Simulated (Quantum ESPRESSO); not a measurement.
# Al (Aluminum, Fm-3m): the Al K absorption edge

Aim: the near-edge shape at the Al K edge of Al (Aluminum, Fm-3m), and what the core hole does to it.

Main program and level: Quantum ESPRESSO 7.5; X-ray absorption near-edge structure, plane-wave PAW PBEsol, one-electron final states by a Lanczos continued fraction.

### 1. Set-up

It takes space group Fm-3m (No. 225, cubic). Conventional cell: a = 4.050 Å, b = 4.050 Å, c = 4.050 Å, α = 90.00°, β = 90.00°, γ = 90.00°. Nearest to Al lie 12 Al at 2.86 Å.

Structure file:

```cif
data_structure
_symmetry_space_group_name_H-M 'P 1'
_symmetry_Int_Tables_number 1
_cell_length_a 2.8635
_cell_length_b 2.8635
_cell_length_c 2.8635
_cell_angle_alpha 60.000
_cell_angle_beta 60.000
_cell_angle_gamma 60.000
_cell_volume 16.60
loop_
_atom_site_label
_atom_site_type_symbol
_atom_site_fract_x
_atom_site_fract_y
_atom_site_fract_z
_atom_site_occupancy
Al1 Al 0.00000 0.00000 0.00000 1
```

### 2. Ground state of the crystal

A plain self-consistent run shows whether there is a gap, which decides the set-up of the core-hole run.

The input, scf.in:

```
&control
   calculation='scf', prefix='x', pseudo_dir='../pp', outdir='tmp', tprnfor=.true.
/
&system
   ibrav=0, nat=1, ntyp=1, nbnd=6
   ecutwfc=40, ecutrho=220
   occupations='smearing', smearing='mv', degauss=0.015
/
&electrons
   conv_thr=1.0e-08, electron_maxstep=120
   mixing_beta=0.5
/
ATOMIC_SPECIES
Al3 1.0 Al.pbesol-nl-kjpaw.UPF
CELL_PARAMETERS angstrom
  0.00000000 2.02480500 2.02480500
  2.02480500 0.00000000 2.02480500
  2.02480500 2.02480500 0.00000000
ATOMIC_POSITIONS crystal
Al3  0.00000000 0.00000000 0.00000000
K_POINTS automatic
11 11 11 0 0 0
```

The input, Al.pbesol-nl-kjpaw.ld1.in:

```
&input
   title='Al', zed=13., rel=1, iswitch=3, dft='PBESOL',
   config='[Ne] 3s2 3p1 3d-1'
/
&inputp
   file_pseudopw='Al.pbesol-nl-kjpaw.UPF', author='',
   lpaw=.true.,
   pseudotype=3,
   lloc=2,
   which_augfun='PSQ',
   rmatch_augfun_nc=.true.,
   nlcc=.true.,
   new_core_ps=.true.,
   rcore=1.8,
   tm=.true.,
   lgipaw_reconstruction=.true., use_paw_as_gipaw=.true.
/
5
3S  1  0  2.00  0.00  1.50  1.90  0.0
3S  1  0  0.00  6.00  1.50  1.90  0.0
3P  2  1  1.00  0.00  1.50  1.90  0.0
3P  2  1  0.00  3.50  1.50  1.90  0.0
3D  3  2  0.00  1.00  1.90  1.90  0.0
```

The run is started by

```
> OMP_NUM_THREADS=1 mpirun --oversubscribe --bind-to none -np 4 pw.x -nk 4 -in scf.in > scf.out
```

What it wrote:

```text
     [... banner and references ...]
using ibrav=0 with symmetry is DISCOURAGED, use correct ibrav instead

     G-vector sticks info
     --------------------

     Using Slab Decomposition

     bravais-lattice index     =            0
     lattice parameter (alat)  =       5.4112  a.u.
     unit-cell volume          =     112.0408 (a.u.)^3
     number of atoms/cell      =            1
     number of atomic types    =            1
     number of electrons       =         3.00
     number of Kohn-Sham states=            6
     kinetic-energy cutoff     =      40.0000  Ry
     charge density cutoff     =     220.0000  Ry
     scf convergence threshold =      1.0E-08
     mixing beta               =       0.5000
     number of iterations used =            8  plain     mixing
     Exchange-correlation= SLA  PW   PSX  PSC
                           (   1   4  10   8   0   0   0)

     celldm(1)=   5.411243  celldm(2)=   0.000000  celldm(3)=   0.000000
     celldm(4)=   0.000000  celldm(5)=   0.000000  celldm(6)=   0.000000

     crystal axes: (cart. coord. in units of alat)
               a(1) = (   0.000000   0.707107   0.707107 )
               a(2) = (   0.707107   0.000000   0.707107 )
               a(3) = (   0.707107   0.707107   0.000000 )

     reciprocal axes: (cart. coord. in units 2 pi/alat)
               b(1) = ( -0.707107  0.707107  0.707107 )
               b(2) = (  0.707107 -0.707107  0.707107 )
               b(3) = (  0.707107  0.707107 -0.707107 )

     PseudoPot. #1 for Al:     Pseudo is Projector augmented-wave + core cor, Zval =  3.0

     atomic species   valence    mass     pseudopotential
     Al3               3.00     1.00000     Al( 1.00)

     48 Sym. Ops., with inversion, found

   Cartesian axes

     site n.     atom                  positions (alat units)
         1        Al3    tau(   1) = (   0.0000000   0.0000000   0.0000000  )

     number of k points=    56  Marzari-Vanderbilt smearing, width (Ry)=  0.0150
                       cart. coord. in units 2pi/alat
        k(    1) = (   0.0000000   0.0000000   0.0000000), wk =   0.0015026
        k(    2) = (   0.0642824   0.0642824  -0.0642824), wk =   0.0120210
        k(    3) = (   0.1285649   0.1285649  -0.1285649), wk =   0.0120210
        k(    4) = (   0.1928473   0.1928473  -0.1928473), wk =   0.0120210
        k(    5) = (   0.2571297   0.2571297  -0.2571297), wk =   0.0120210
[...]
k(   54) = (  -0.1285649  -0.3856946   0.6428243), wk =   0.0721262
        k(   55) = (  -0.0642824  -0.4499770   0.7071068), wk =   0.0360631
        k(   56) = (   0.0000000  -0.3856946   0.6428243), wk =   0.0360631

     Dense  grid:     6183 G-vectors     FFT dimensions: (  25,  25,  25)

     Smooth grid:     3839 G-vectors     FFT dimensions: (  24,  24,  24)

     Initial potential from superposition of free atoms

     starting charge       2.9978, renormalised to       3.0000
     Starting wfcs are    4 randomized atomic wfcs +    2 random wfcs
     Checking if some PAW data can be deallocated...

     per-process dynamical memory:     8.8 Mb

     Self-consistent Calculation

     iteration #  1     ecut=    40.00 Ry     beta= 0.50
     Davidson diagonalization with overlap
     ethr =  1.00E-02,  avg # of iterations =  6.0

     Threshold (ethr) on eigenvalues was too large:
     Diagonalizing with lowered threshold

     Davidson diagonalization with overlap
     ethr =  1.86E-04,  avg # of iterations =  3.2

     total energy              =     -38.51652094 Ry
     estimated scf accuracy    <       0.00542534 Ry

     iteration #  2     ecut=    40.00 Ry     beta= 0.50
     Davidson diagonalization with overlap
     ethr =  1.81E-04,  avg # of iterations =  1.1

     total energy              =     -38.51614303 Ry
     estimated scf accuracy    <       0.00117566 Ry

     iteration #  3     ecut=    40.00 Ry     beta= 0.50
     Davidson diagonalization with overlap
     ethr =  3.92E-05,  avg # of iterations =  1.9

     total energy              =     -38.51618454 Ry
     estimated scf accuracy    <       0.00000191 Ry

     iteration #  4     ecut=    40.00 Ry     beta= 0.50
     Davidson diagonalization with overlap
     ethr =  6.35E-08,  avg # of iterations =  4.5

     total energy              =     -38.51618694 Ry
     estimated scf accuracy    <       0.00000005 Ry

     iteration #  5     ecut=    40.00 Ry     beta= 0.50
     Davidson diagonalization with overlap
     ethr =  1.77E-09,  avg # of iterations =  1.7

     End of self-consistent calculation

          k = 0.0000 0.0000 0.0000 (   531 PWs)   bands (ev):

    -3.3061  20.3574  20.3574  21.7640  21.7640  21.7640

          k = 0.0643 0.0643-0.0643 (   495 PWs)   bands (ev):

    -3.0825  17.4390  19.7026  19.7026  22.4683  22.7541

          k = 0.1286 0.1286-0.1286 (   489 PWs)   bands (ev):

    -2.4138  13.8023  18.9677  18.9677  22.2473  23.5755

          k = 0.1928 0.1928-0.1928 (   483 PWs)   bands (ev):

    -1.3061  10.3828  18.5587  18.5587  22.0403  22.0487

          k = 0.2571 0.2571-0.2571 (   483 PWs)   bands (ev):

     0.2307   7.2837  18.5140  18.5140  20.6273  20.6276

          k = 0.3214 0.3214-0.3214 (   470 PWs)   bands (ev):

[...]
k =-0.2571-0.3857 0.3857 (   477 PWs)   bands (ev):

[...]
k =-0.1928-0.3214 0.3214 (   477 PWs)   bands (ev):

[...]
k =-0.1286-0.2571 0.2571 (   483 PWs)   bands (ev):

[...]
k =-0.0643-0.1928 0.1928 (   485 PWs)   bands (ev):

[...]
k =-0.0000-0.1286 0.1286 (   493 PWs)   bands (ev):

[...]
k = 0.0000-0.2571 0.2571 (   485 PWs)   bands (ev):

[...]
k = 0.6428-0.0000 0.0000 (   468 PWs)   bands (ev):

[...]
k = 0.2571 0.1286 0.0000 (   484 PWs)   bands (ev):

[...]
k = 0.3857 0.2571-0.1286 (   477 PWs)   bands (ev):

[...]
k = 0.3857 0.1286-0.0000 (   482 PWs)   bands (ev):

[...]
k = 0.4500 0.1928-0.0643 (   475 PWs)   bands (ev):

[...]
k = 0.0000-0.2571 0.3857 (   480 PWs)   bands (ev):

[...]
k = 0.5143 0.1286 0.0000 (   475 PWs)   bands (ev):

[...]
k = 0.0000-0.3857 0.5143 (   478 PWs)   bands (ev):

[...]
k =-0.1928-0.4500 0.7071 (   479 PWs)   bands (ev):

[...]
k =-0.1286-0.3857 0.6428 (   478 PWs)   bands (ev):

     4.4385   6.7081  10.0240  10.9326  21.8465  22.7399

          k =-0.0643-0.4500 0.7071 (   475 PWs)   bands (ev):

     5.0209   8.3057   8.3524   9.8930  20.4037  22.0837

          k = 0.0000-0.3857 0.6428 (   472 PWs)   bands (ev):

     6.4004   6.6581   8.0521   9.9300  21.6398  24.4464

     the Fermi energy is     7.7925 ev

!    total energy              =     -38.51618695 Ry
     total all-electron energy =      -484.693882 Ry
     estimated scf accuracy    <          7.2E-09 Ry
     smearing contrib. (-TS)   =       0.00001978 Ry
     internal energy E=F+TS    =     -38.51620674 Ry

     The total energy is F=E-TS. E is the sum of the following terms:
     one-electron contribution =       3.14710826 Ry
     hartree contribution      =       0.00609920 Ry
     xc contribution           =      -2.58103945 Ry
     ewald contribution        =      -5.39208485 Ry
     one-center paw contrib.   =     -33.69628990 Ry

     convergence has been achieved in   5 iterations

     Forces acting on atoms (cartesian axes, Ry/au):

     atom    1 type  1   force =     0.00000000    0.00000000    0.00000000

     Total force =     0.000000     Total SCF correction =     0.000000

     XML data file, charge density, pseudopotentials, collected wavefunctions

=------------------------------------------------------------------------------=
   JOB DONE.
=------------------------------------------------------------------------------=
```

Elapsed: 1.4 s, on 4 MPI ranks of Arm Neoverse V1, shared host; peak memory 0.05 GiB.

Absorbing atoms carry a label of their own (element plus a letter or digit), as the spectrum program needs them as separate species.

The mesh shows no gap, so the system is treated as a metal and the core electron is put at the Fermi level (neutral cell).

### 3. Spectrum without a core hole, Al atom 1

Without a hole the spectrum is the empty density of states of the right symmetry on the absorber, weighted by matrix elements. It needs only the small cell and serves as the baseline.

The absorber has 12 Al at 2.86 Å (cuboctahedral, site symmetry m-3m).

The input, xspectra.in:

```
&input_xspectra
   calculation='xanes_dipole', edge='K'
   prefix='x', outdir='tmp', xiabs=1, xe0=7.7925
   xonly_plot=.false., x_save_file='xanes.sav'
   xniter=3000, xcheck_conv=20, xerror=0.005
   xcoordcrys=.false., xepsilon(1)=1, xepsilon(2)=0, xepsilon(3)=0
/
&plot
   xnepoint=413, xemin=-10, xemax=45, terminator=.true., cut_occ_states=.true.
   xgamma=0.4
/
&pseudos
   filecore='../Al.wfc'
/
&cut_occ
   cut_desmooth=0.1, cut_stepl=0.05, cut_stepu=0.05, cut_ierror=1e-5
/
12 12 12 0 0 0
```

The run is started by

```
> OMP_NUM_THREADS=1 mpirun --oversubscribe --bind-to none -np 4 xspectra.x -nk 4 -in xspectra.in > xspectra.out
```

What it wrote:

```text
     [... banner and references ...]
Reading input_file

     calculation: xanes_dipole

     xepsilon  [cartesian coordinates]:   1.000000   0.000000   0.000000

     xonly_plot: FALSE
        => complete calculation: Lanczos + spectrum plot

     filecore (core-wavefunction file): ../Al.wfc

     main plot parameters:
        cut_occ_states: TRUE
        gamma_mode:  constant
        -> using xgamma [eV]:  0.40
        xemin [eV]: -10.00
        xemax [eV]:  45.00
        xnepoint:  413
        xe0 [eV]:   7.792500 (energy zero read in input file)

[...]
Results of STEP 1 successfully written in x_save_file
     x_save_file name:
     ->  xanes.sav
     x_save_file version:  2

     ... End STEP 1 ...

     ... Begin STEP 2 ...

     The spectrum is calculated using the following parameters:
        xe0 [eV]:    7.7925
        the occupied states are elimintate from the spectrum
        xemin [eV]: -10.00
        xemax [eV]:  45.00
        xnepoint:  413
        constant broadening parameter [eV]:    0.400
        Core level energy [eV]:  -1559.
         (from electron binding energy of neutral atoms in X-ray data booklet)

     Cross-section successfully written in xanes.dat

     ... End STEP 2 ...

                                END JOB XSpectra
```

Elapsed: 18 s, on 4 MPI ranks; peak memory 0.13 GiB; 73 s of CPU time.

The Al K spectrum, Al atom 1, no core hole (energy from the energy zero of the input (xe0, at the border of filled and empty states); intensity scaled to a mean of 1 over the first 20 eV; the points at xe0, where the cut of filled states can leave a spike, are interpolated):

| E (eV) | intensity |
| --- | --- |
| -2.00 | 0.04 |
| -1.25 | 0.06 |
| -0.50 | 0.11 |
| 0.25 | 0.31 |
| 1.00 | 0.58 |
| 1.75 | 0.56 |
| 2.50 | 0.64 |
| 3.25 | 0.67 |
| 4.00 | 0.79 |
| 4.75 | 0.91 |
| 5.50 | 1.02 |
| 6.25 | 1.10 |
| 7.00 | 1.09 |
| 7.75 | 1.01 |
| 8.50 | 0.97 |
| 9.25 | 0.98 |
| 10.00 | 0.90 |
| 10.75 | 1.14 |
| 11.50 | 1.00 |
| 12.25 | 1.23 |
| 13.00 | 1.22 |
| 13.75 | 1.28 |
| 14.50 | 1.27 |
| 15.25 | 1.23 |
| 16.00 | 1.43 |
| 16.75 | 1.14 |
| 17.50 | 1.34 |
| 18.25 | 1.09 |
| 19.00 | 1.03 |
| 19.75 | 1.03 |
| 20.50 | 1.01 |
| 21.25 | 1.00 |
| 22.00 | 0.84 |
| 22.75 | 0.81 |
| 23.50 | 0.70 |
| 24.25 | 0.57 |
| 25.00 | 0.39 |
| 25.75 | 0.38 |
| 26.50 | 0.34 |
| 27.25 | 0.24 |
| 28.00 | 0.23 |
| 28.75 | 0.33 |
| 29.50 | 0.38 |
| 30.25 | 0.49 |
| 31.00 | 0.63 |
| 31.75 | 1.06 |

Main maxima below 24 eV (height): 1.1 eV (0.59), 6.7 eV (1.19), 11.0 eV (1.17), 12.6 eV (1.31), 13.9 eV (1.28), 15.9 eV (1.46) and 17.4 eV (1.35). A K edge sees empty p states on the absorber.

### 4. Another broadening

The final state's lifetime shortens with energy, so measured features broaden above the edge; the saved Lanczos coefficients are redrawn with a width that grows.

The input, xspectra_plot.in:

```
&input_xspectra
   calculation='xanes_dipole', edge='K'
   prefix='x', outdir='tmp', xiabs=1, xe0=7.7925
   xonly_plot=.true., x_save_file='xanes.sav'
   xniter=3000, xcheck_conv=20, xerror=0.005
   xcoordcrys=.false., xepsilon(1)=1, xepsilon(2)=0, xepsilon(3)=0
/
&plot
   xnepoint=413, xemin=-10, xemax=45, terminator=.true., cut_occ_states=.true.
   gamma_mode='variable', gamma_energy(1)=4, gamma_energy(2)=25, gamma_value(1)=0.3, gamma_value(2)=2.5
/
&pseudos
   filecore='../Al.wfc'
/
&cut_occ
   cut_desmooth=0.1, cut_stepl=0.05, cut_stepu=0.05, cut_ierror=1e-5
/
12 12 12 0 0 0
```

The run is started by

```
> OMP_NUM_THREADS=1 xspectra.x -in xspectra_plot.in > xspectra_plot.out
```

What it wrote:

```text
     [... banner and references ...]
Reading input_file
     -------------------------------------------------------------------------

     calculation: xanes_dipole

     xonly_plot: TRUE
        => only the spectrum plot

     main plot parameters:
        cut_occ_states: TRUE
        gamma_mode:  variable
        -> first, constant up to point ( 4.00, 0.30) [eV]
        -> then, linear up to point (25.00, 2.50) [eV]
        -> finally, constant up to xemax
        xemin [eV]: -10.00
        xemax [eV]:  45.00
        xnepoint:  413
[...]
xemin [eV]: -10.00
        xemax [eV]:  45.00
        xnepoint:  413
        energy-dependent broadening parameter:
         -> first, constant up to point ( 4.00, 0.30) [eV]
         -> then, linear up to point (25.00, 2.50) [eV]
         -> finally, constant up to xemax
        Core level energy [eV]:  -1559.
         (from electron binding energy of neutral atoms in X-ray data booklet)

     Cross-section successfully written in xanes.dat

     -------------------------------------------------------------------------
                                END JOB XSpectra
     -------------------------------------------------------------------------
[key lines of the parts left out:]
Fermi level [eV]:   8.0521
```

Run time: 12 s. Hardware: 1 MPI rank; peak memory 0.16 GiB.

With a Lorentzian half width 0.3 eV up to 4 eV, rising linearly to 2.5 eV at 25 eV, the maxima are 0.9 eV (0.66), 2.9 eV (0.76), 4.6 eV (0.97), 6.7 eV (1.16) and 15.2 eV (1.23).

### 5. Supercell without a hole, the energy reference

The photon energy needs a difference of total energies, so the cell and mesh of the coming hole run are first run without a hole.

The input, scf.in:

```
&control
   calculation='scf', prefix='x', pseudo_dir='../pp', outdir='tmp', tprnfor=.true.
/
&system
   ibrav=0, nat=8, ntyp=1, nbnd=16
   ecutwfc=40, ecutrho=220
   occupations='smearing', smearing='mv', degauss=0.015
/
&electrons
   conv_thr=8.0e-08, electron_maxstep=120
   mixing_beta=0.5
/
ATOMIC_SPECIES
Al 1.0 Al.pbesol-nl-kjpaw.UPF
CELL_PARAMETERS angstrom
  0.00000000 4.04961000 4.04961000
  4.04961000 0.00000000 4.04961000
  4.04961000 4.04961000 0.00000000
ATOMIC_POSITIONS crystal
Al   0.00000000 0.00000000 0.00000000
Al   0.00000000 0.00000000 0.50000000
Al   0.00000000 0.50000000 0.00000000
Al   0.50000000 0.00000000 0.00000000
Al   0.00000000 0.50000000 0.50000000
Al   0.50000000 0.00000000 0.50000000
Al   0.50000000 0.50000000 0.00000000
Al   0.50000000 0.50000000 0.50000000
K_POINTS automatic
6 6 6 0 0 0
```

The run is started by

```
> OMP_NUM_THREADS=1 mpirun --oversubscribe --bind-to none -np 4 pw.x -nk 4 -in scf.in > scf.out
```

What it wrote:

```text
     [... banner and references ...]
[banner, memory and clock lines left out]
Found identity + (  0.0000 -0.0000 -0.5000) symmetry
     This is a supercell, fractional translations are disabled
     using ibrav=0 with symmetry is DISCOURAGED, use correct ibrav instead

     G-vector sticks info

     bravais-lattice index     =            0
     lattice parameter (alat)  =      10.8225  a.u.
     unit-cell volume          =     896.3264 (a.u.)^3
[...]
atom    1 type  1   force =    -0.00000000    0.00000000    0.00000000
     atom    2 type  1   force =    -0.00000000    0.00000000    0.00000000
     atom    3 type  1   force =     0.00000000    0.00000000   -0.00000000
[...]
atom    7 type  1   force =     0.00000000   -0.00000000    0.00000000
     atom    8 type  1   force =     0.00000000   -0.00000000   -0.00000000

     Total force =     0.000000     Total SCF correction =     0.000000

     XML data file, charge density, pseudopotentials, collected wavefunctions
[key lines of the parts left out:]
!    total energy              =    -308.12854098 Ry
the Fermi energy is     7.6596 ev
convergence has been achieved in   5 iterations
```

It took 5.6 s on 4 MPI ranks; peak memory 0.09 GiB.

Reference energy: -52756.757 eV with the cores included.

(Part 1 of 4 ends here.)

[Banner, clock and machine lines of the logs are left out without a mark of their own.]

[Logs are printed without paths, hosts, clocks, repeated set-up lines and the standing remarks that a program may print on its own settings, such as how far it seeks lower states.]

[Hosts, paths, dates, database ids (printed as entryN), source tags and the programs' standing remarks are cut or masked in the printed files.]

[Lists of maxima count a maximum above −3 eV only where it reaches 4 % of the highest in the window and stands out from its surroundings by 2 % of it (1.5 % where it reaches 55 %); shoulders and weaker maxima are passed over, and of the rest the first, up to two pre-edge ones and the few strongest are named.]
